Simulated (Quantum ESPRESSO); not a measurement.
## BaO (P6_3/mmc): cell and dielectric tensors by ph.x

Aim: the relaxed cell of BaO (P6_3/mmc) and its electronic and static dielectric tensors, which screen a charged defect from its periodic copies.

Calculated with Quantum ESPRESSO 7.5; Quantum ESPRESSO plane-wave DFT, PBEsol, GBRV 1.5 PBEsol potentials.

**1. Set-up**

Symmetry: P6_3/mmc, No. 194, hexagonal system. Conventional cell: a = 3.819 Å, b = 3.819 Å, c = 6.654 Å, α = 90.00°, β = 90.00°, γ = 120.00°. Ba has 6 O at 2.76 Å nearest. Nearest to O lie 6 Ba at 2.76 Å. Farther neighbours and most contacts between anions are not listed.

**2. Relaxing cell and atoms**

Linear response needs a structure at rest, so cell and atoms are relaxed first, and a last SCF run takes the basis of the final cell.

File pw.in:

```
&CONTROL
  calculation = 'vc-relax'
  prefix = 'pwscf'
  outdir = './tmp'
  pseudo_dir = './pseudo'
  tprnfor = .true.
  tstress = .true.
  disk_io = 'low'
  nstep = 70
  forc_conv_thr = 0.00019
  etot_conv_thr = 0.0001
/
&SYSTEM
  ibrav = 0
  nat = 4
  ntyp = 2
  ecutwfc = 40
  ecutrho = 324
  nbnd = 20
  occupations = 'fixed'
/
&ELECTRONS
  conv_thr = 4d-09
  electron_maxstep = 100
  mixing_beta = 0.5
/
&IONS
  ion_dynamics = 'bfgs'
/
&CELL
  press_conv_thr = 0.3
/
ATOMIC_SPECIES
Ba   137.3270 ba_pbesol_v1.uspp.F.UPF
O     15.9990 o_pbesol_v1.2.uspp.F.UPF
CELL_PARAMETERS angstrom
   3.8186335000    0.0000000000    0.0000000000
  -1.9093167000    3.3070336000    0.0000000000
   0.0000000000    0.0000000000    6.6541992000
ATOMIC_POSITIONS crystal
Ba     0.3333333300    0.6666666700    0.2500000000
Ba     0.6666666700    0.3333333300    0.7500000000
O      0.0000000000    0.0000000000    0.5000000000
O      0.0000000000    0.0000000000    0.0000000000
K_POINTS automatic
8 8 4 0 0 0
```

On the command line:

```console
OMP_NUM_THREADS=1 mpirun -n 4 pw.x -nk 4 -in pw.in > pw.out
```

Output:

```text
[shortened: banners, details of potentials and solvers, and blank lines are left out]
     Message from routine setup:
     using ibrav=0 with symmetry is DISCOURAGED, use correct ibrav instead
     K-points division:     npool     =       4
     G-vector sticks info
     bravais-lattice index     =            0
     lattice parameter (alat)  =       7.2162  a.u.
     unit-cell volume          =     567.0730 (a.u.)^3
     number of atoms/cell      =            4
     number of atomic types    =            2
     number of electrons       =        32.00
     number of Kohn-Sham states=           20
     kinetic-energy cutoff     =      40.0000  Ry
     charge density cutoff     =     324.0000  Ry
     scf convergence threshold =      4.0E-09
     mixing beta               =       0.5000
     number of iterations used =            8  plain     mixing
     energy convergence thresh.=      1.0E-04
     force convergence thresh. =      1.9E-04
     press convergence thresh. =      3.0E-01
     Exchange-correlation= SLA  PW   PSX  PSC
                           (   1   4  10   8   0   0   0)
     nstep                     =           70
     crystal axes: (cart. coord. in units of alat)
               a(1) = (   1.000000   0.000000   0.000000 )
               a(2) = (  -0.500000   0.866025   0.000000 )
               a(3) = (   0.000000   0.000000   1.742560 )
     PseudoPot. # 1 for Ba read from file:
     ba_pbesol_v1.uspp.F.UPF
     Pseudo is Ultrasoft + core correction, Zval = 10.0
[...]
PseudoPot. # 2 for O  read from file:
     o_pbesol_v1.2.uspp.F.UPF
     Pseudo is Ultrasoft + core correction, Zval =  6.0
[...]
atomic species   valence    mass     pseudopotential
     Ba               10.00   137.32700     Ba( 1.00)
     O                 6.00    15.99900     O ( 1.00)
     24 Sym. Ops., with inversion, found (12 have fractional translation)
     site n.     atom                  positions (alat units)
         1        Ba     tau(   1) = (   0.0000000   0.5773503   0.4356401  )
         2        Ba     tau(   2) = (   0.5000000   0.2886751   1.3069202  )
[...]
number of k points=    30
                       cart. coord. in units 2pi/alat
        k(    1) = (   0.0000000   0.0000000   0.0000000), wk =   0.0078125
        k(    2) = (   0.0000000   0.0000000   0.1434671), wk =   0.0156250
[...]
Dense  grid:    55843 G-vectors     FFT dimensions: (  45,  45,  80)
     Smooth grid:    19425 G-vectors     FFT dimensions: (  30,  30,  54)
     starting charge      31.9724, renormalised to      32.0000
     Self-consistent Calculation
     iteration #  1     ecut=    40.00 Ry     beta= 0.50
     total energy              =    -204.69874415 Ry
     estimated scf accuracy    <       1.37761388 Ry
     iteration #  2     ecut=    40.00 Ry     beta= 0.50
[...]
[... 42 further cycles ...]
[...]
total energy              =    -205.25894392 Ry
     estimated scf accuracy    <          1.1E-09 Ry
     iteration # 13     ecut=    40.00 Ry     beta= 0.50
     End of self-consistent calculation
          k = 0.0000 0.0000 0.0000 (  2311 PWs)   bands (ev):
   -16.5827 -16.3159  -6.6565  -5.7995  -1.0351  -0.9877  -0.9877  -0.9223
    -0.9027  -0.9027   6.9747   8.1547   8.1547   8.2390   8.2390   9.1766
[...]
k =-0.0000-0.0000 0.1454 (  2329 PWs)   bands (ev):
   -16.5454 -16.3569  -6.5311  -5.9249  -1.0303  -0.9749  -0.9749  -0.9494
    -0.9148  -0.9148   7.2198   8.1496   8.1496   8.2091   8.2091   8.7201
[...]
[... the bands of further k-points are left out ...]
     highest occupied, lowest unoccupied level (ev):     9.1766   11.5998
!    total energy              =    -205.25894392 Ry
     estimated scf accuracy    <          5.3E-12 Ry
     The total energy is the sum of the following terms:
     one-electron contribution =     -17.26183099 Ry
     hartree contribution      =      28.34699034 Ry
     xc contribution           =     -69.92566255 Ry
     ewald contribution        =    -146.41844072 Ry
     convergence has been achieved in  13 iterations
     Forces acting on atoms (cartesian axes, Ry/au):
     atom    1 type  1   force =    -0.00000000    0.00000000   -0.00000000
     atom    2 type  1   force =     0.00000000   -0.00000000    0.00000000
[...]
Total force =     0.000000     Total SCF correction =     0.000000
          total   stress  (Ry/bohr**3)                   (kbar)     P=       -0.34
  -0.00000229   0.00000000  -0.00000000           -0.34        0.00       -0.00
   0.00000000  -0.00000229  -0.00000000            0.00       -0.34       -0.00
[...]
JOB DONE.
```

Run time: 69 s. Hardware: 4 MPI ranks of Arm Neoverse V2, shared host; peak memory 0.66 GiB.

The volume goes from 84.03 to 80.63 Å³, a change of -4.0 %.

**3. Response to a field and to displacements**

After an SCF run on the relaxed cell, ph.x solves the response to a uniform field (electronic tensor, Born charges) and to each displacement at the zone centre; dynmat.x imposes the sum rule and adds the polar modes' share, which gives the static tensor.

File pw.in:

```
&CONTROL
  calculation = 'scf'
  prefix = 'pwscf'
  outdir = './tmp'
  pseudo_dir = './pseudo'
  tprnfor = .true.
  disk_io = 'low'
/
&SYSTEM
  ibrav = 0
  nat = 4
  ntyp = 2
  ecutwfc = 40
  ecutrho = 324
  nbnd = 20
  occupations = 'fixed'
/
&ELECTRONS
  conv_thr = 4d-09
  electron_maxstep = 100
  mixing_beta = 0.5
/
ATOMIC_SPECIES
Ba   137.3270 ba_pbesol_v1.uspp.F.UPF
O     15.9990 o_pbesol_v1.2.uspp.F.UPF
CELL_PARAMETERS angstrom
   3.7659024691    0.0000000008    0.0000000000
  -1.8829511846    3.2613671870    0.0000000000
   0.0000000000    0.0000000000    6.5651848935
ATOMIC_POSITIONS crystal
Ba     0.3333333300    0.6666666700    0.2500000000
Ba     0.6666666700    0.3333333300    0.7500000000
O      0.0000000000    0.0000000000    0.5000000000
O      0.0000000000    0.0000000000    0.0000000000
K_POINTS automatic
8 8 4 0 0 0
```

File ph.in:

```
dielectric tensors
&INPUTPH
  prefix = 'pwscf'
  outdir = './tmp'
  tr2_ph = 1d-15
  epsil = .true.
  trans = .true.
  fildyn = 'dyn'
  alpha_mix(1) = 0.5
/
0.0 0.0 0.0
```

File dynmat.in:

```
&INPUT
  fildyn = 'dyn'
  asr = 'crystal'
  lperm = .true.
/
```

On the command line:

```console
OMP_NUM_THREADS=1 mpirun -n 4 pw.x -nk 4 -in pw.in > pw.out
OMP_NUM_THREADS=1 mpirun -n 4 ph.x -nk 4 -in ph.in > ph.out
OMP_NUM_THREADS=1 dynmat.x -in dynmat.in > dynmat.out
```

Output:

```text
[shortened: banners, details of potentials and solvers, and blank lines are left out]
[banner, memory and clock lines left out]
     ./tmp/pwscf.save/
     IMPORTANT: XC functional enforced from input :
     Exchange-correlation= PBESOL
                           (   1   4  10   8   0   0   0)
     Any further DFT definition will be discarded
     Please, verify this is what you really want
     G-vector sticks info
     Number and degeneracy of irreps per q-point
       N         xq(1)         xq(2)         xq(3)   N irreps
       1   0.000000000   0.000000000   0.000000000       8
        1   2   1   1   1   2   2   2
     Calculation of q =    0.0000000   0.0000000   0.0000000
     dielectric tensors
     bravais-lattice index     =            0
     lattice parameter (alat)  =       7.1165  a.u.
     unit-cell volume          =     544.1421 (a.u.)^3
     number of atoms/cell      =            4
     number of atomic types    =            2
     kinetic-energy cut-off    =      40.0000  Ry
     charge density cut-off    =     324.0000  Ry
     convergence threshold     =      1.0E-15
     beta                      =       0.5000
     number of iterations used =            4
     Exchange-correlation= PBESOL
                           (   1   4  10   8   0   0   0)
     crystal axes: (cart. coord. in units of alat)
               a(1) = (  1.0000  0.0000  0.0000 )
               a(2) = ( -0.5000  0.8660  0.0000 )
               a(3) = (  0.0000  0.0000  1.7433 )
     Atoms inside the unit cell:
     site n.  atom      mass           positions (alat units)
        1  Ba    137.3270   tau(    1) = (    0.00000    0.57735    0.43583  )
        2  Ba    137.3270   tau(    2) = (    0.50000    0.28868    1.30749  )
        3  O      15.9990   tau(    3) = (    0.00000    0.00000    0.87166  )
        4  O      15.9990   tau(    4) = (    0.00000    0.00000    0.00000  )
     Computing dynamical matrix for
                    q = (   0.0000000   0.0000000   0.0000000 )
     25 Sym.Ops. (with q -> -q+G )
     G cutoff =  415.6436  (  53561 G-vectors)     FFT grid: ( 45, 45, 72)
     G cutoff =  205.2561  (  18619 G-vectors)  smooth grid: ( 30, 30, 50)
     number of k points=    30
                       cart. coord. in units 2pi/alat
        k(    1) = (   0.0000000   0.0000000   0.0000000), wk =   0.0078125
[... left out ...]
     PseudoPot. # 1 for Ba read from file:
     ba_pbesol_v1.uspp.F.UPF
     Pseudo is Ultrasoft + core correction, Zval = 10.0
[...]
PseudoPot. # 2 for O  read from file:
     o_pbesol_v1.2.uspp.F.UPF
     Pseudo is Ultrasoft + core correction, Zval =  6.0
[...]
Mode symmetry, D_6h(6/mmm) point group:
     Electric field:
     Dielectric constant
     Born effective charges as d Force / d E
     Atomic displacements:
     There are    8 irreducible representations
     Representation     1      1 modes -  To be done
     Representation     2      2 modes -  To be done
     Representation     3      1 modes -  To be done
     Representation     4      1 modes -  To be done
     Representation     5      1 modes -  To be done
     Representation     6      2 modes -  To be done
[... left out ...]
      Ex  (        2.46677        0.00000        0.00000 )
      Ey  (        0.00000        2.46677        0.00000 )
      Ez  (        0.00000       -0.00000        2.95833 )
           atom    2  Ba    Mean Z*:        2.63062
      Ex  (        2.46677        0.00000        0.00000 )
      Ey  (        0.00000        2.46677        0.00000 )
      Ez  (        0.00000       -0.00000        2.95833 )
           atom    3  O     Mean Z*:       -2.62705
      Ex  (       -2.46292        0.00000       -0.00000 )
      Ey  (        0.00000       -2.46292        0.00000 )
      Ez  (       -0.00000        0.00000       -2.95531 )
           atom    4  O     Mean Z*:       -2.62705
      Ex  (       -2.46292        0.00000        0.00000 )
      Ey  (        0.00000       -2.46292       -0.00000 )
      Ez  (        0.00000       -0.00000       -2.95531 )
          Effective charges Sum: Mean:        0.00714
              0.00770        0.00000        0.00000
[... left out ...]
          Effective charges (d Force / dE) in cartesian axis with asr applied:
           atom    1  Ba    Mean Z*:        2.62884
      E*x (        2.46485       -0.00000       -0.00000 )
      E*y (       -0.00000        2.46485        0.00000 )
      E*z (       -0.00000       -0.00000        2.95682 )
           atom    2  Ba    Mean Z*:        2.62884
      E*x (        2.46485       -0.00000       -0.00000 )
      E*y (       -0.00000        2.46485        0.00000 )
      E*z (       -0.00000       -0.00000        2.95682 )
           atom    3  O     Mean Z*:       -2.62884
      E*x (       -2.46485        0.00000       -0.00000 )
      E*y (        0.00000       -2.46485        0.00000 )
      E*z (       -0.00000        0.00000       -2.95682 )
           atom    4  O     Mean Z*:       -2.62884
      E*x (       -2.46485        0.00000        0.00000 )
      E*y (        0.00000       -2.46485       -0.00000 )
      E*z (        0.00000       -0.00000       -2.95682 )
     Representation #   1 mode #   1
     Self-consistent Calculation
[... left out ...]
     Self-consistent Calculation
[... left out ...]
     Self-consistent Calculation
[... left out ...]
          Dielectric constant in cartesian axis
          (       4.562741170      -0.000000055      -0.000000000 )
          (      -0.000000055       4.562741212      -0.000000000 )
          (       0.000000000       0.000000000       4.841665958 )
[... left out ...]
     freq (    1) =      -0.062995 [THz] =      -2.101300 [cm-1]
     freq (    2) =      -0.062995 [THz] =      -2.101300 [cm-1]
     freq (    3) =       0.043796 [THz] =       1.460863 [cm-1]
     freq (    4) =       2.468832 [THz] =      82.351359 [cm-1]
     freq (    5) =       2.468832 [THz] =      82.351360 [cm-1]
     freq (    6) =       4.352656 [THz] =     145.188961 [cm-1]
     freq (    7) =       4.937365 [THz] =     164.692766 [cm-1]
     freq (    8) =       4.937365 [THz] =     164.692769 [cm-1]
     freq (    9) =       5.126290 [THz] =     170.994632 [cm-1]
     freq (   10) =       6.413241 [THz] =     213.922702 [cm-1]
     freq (   11) =       6.413241 [THz] =     213.922705 [cm-1]
     freq (   12) =      12.801810 [THz] =     427.022411 [cm-1]
[... left out ...]
     freq (   1-   2) =         -2.1  [cm-1]   --> E_1u            I
     freq (   3-   3) =          1.5  [cm-1]   --> A_2u            I
     freq (   4-   5) =         82.4  [cm-1]   --> E_2g            R
     freq (   6-   6) =        145.2  [cm-1]   --> A_2u            I
     freq (   7-   8) =        164.7  [cm-1]   --> E_2u
     freq (   9-   9) =        171.0  [cm-1]   --> B_1g
     freq (  10-  11) =        213.9  [cm-1]   --> E_1u            I
     freq (  12-  12) =        427.0  [cm-1]   --> B_2u
```

Wall time 4.7 min (4 MPI ranks); peak memory 0.53 GiB; 19 min of CPU time.

dynmat.x ends with

```
# mode   [cm-1]    [THz]      IR
    1     -0.00   -0.0000    0.0000
    2      0.00    0.0000    0.0000
    3      0.00    0.0000    0.0000
    4     82.35    2.4688    0.0000
    5     82.35    2.4688    0.0000
    6    144.87    4.3430   28.1524
    7    164.69    4.9374    0.0000
    8    164.69    4.9374    0.0000
    9    170.99    5.1263    0.0000
   10    213.64    6.4047   19.5635
   11    213.64    6.4047   19.5635
   12    427.02   12.8018    0.0000

Electronic dielectric permittivity tensor (relative, adimensional)
         4.562741   -0.000000    0.000000
        -0.000000    4.562741    0.000000
        -0.000000   -0.000000    4.841666

 ... with zone-center polar mode contributions
        15.900381   -0.000000   -0.000000
        -0.000000   15.900381    0.000000
        -0.000000    0.000000   40.323541
```

Electronic dielectric tensor:

```
4.56 0.00 0.00
0.00 4.56 0.00
0.00 0.00 4.84
```

Static dielectric tensor:

```
15.90  0.00  0.00
 0.00 15.90  0.00
 0.00  0.00 40.32
```

Optical modes at the zone centre without the long-range field (cm⁻¹): 82, 82, 145, 165, 165, 171, 214, 214, 427.

**4. Results**

```
electronic dielectric constant, mean              : 4.66
static dielectric constant, mean                  : 24.04
lowest optical mode                               : 82 cm⁻¹
highest optical mode without the long-range field : 427 cm⁻¹
```

The electrons alone screen by 4.66 on average and the ions raise this to 24.04, so the ions give 81 % of the static constant. The static tensor is anisotropic, from 15.90 to 40.32. All optical modes are real, so the cell is stable against zone-centre distortions; other wavevectors weren't tested. A semilocal functional tends to give too large an electronic constant, the mesh wasn't converged for it, and all is harmonic and at 0 K.

[Logs are printed without paths, hosts, clocks, repeated set-up lines and the standing remarks that a program may print on its own settings, such as how far it seeks lower states.]

[Hosts, paths, dates, database ids (printed as entryN), source tags and the programs' standing remarks are cut or masked in the printed files.]
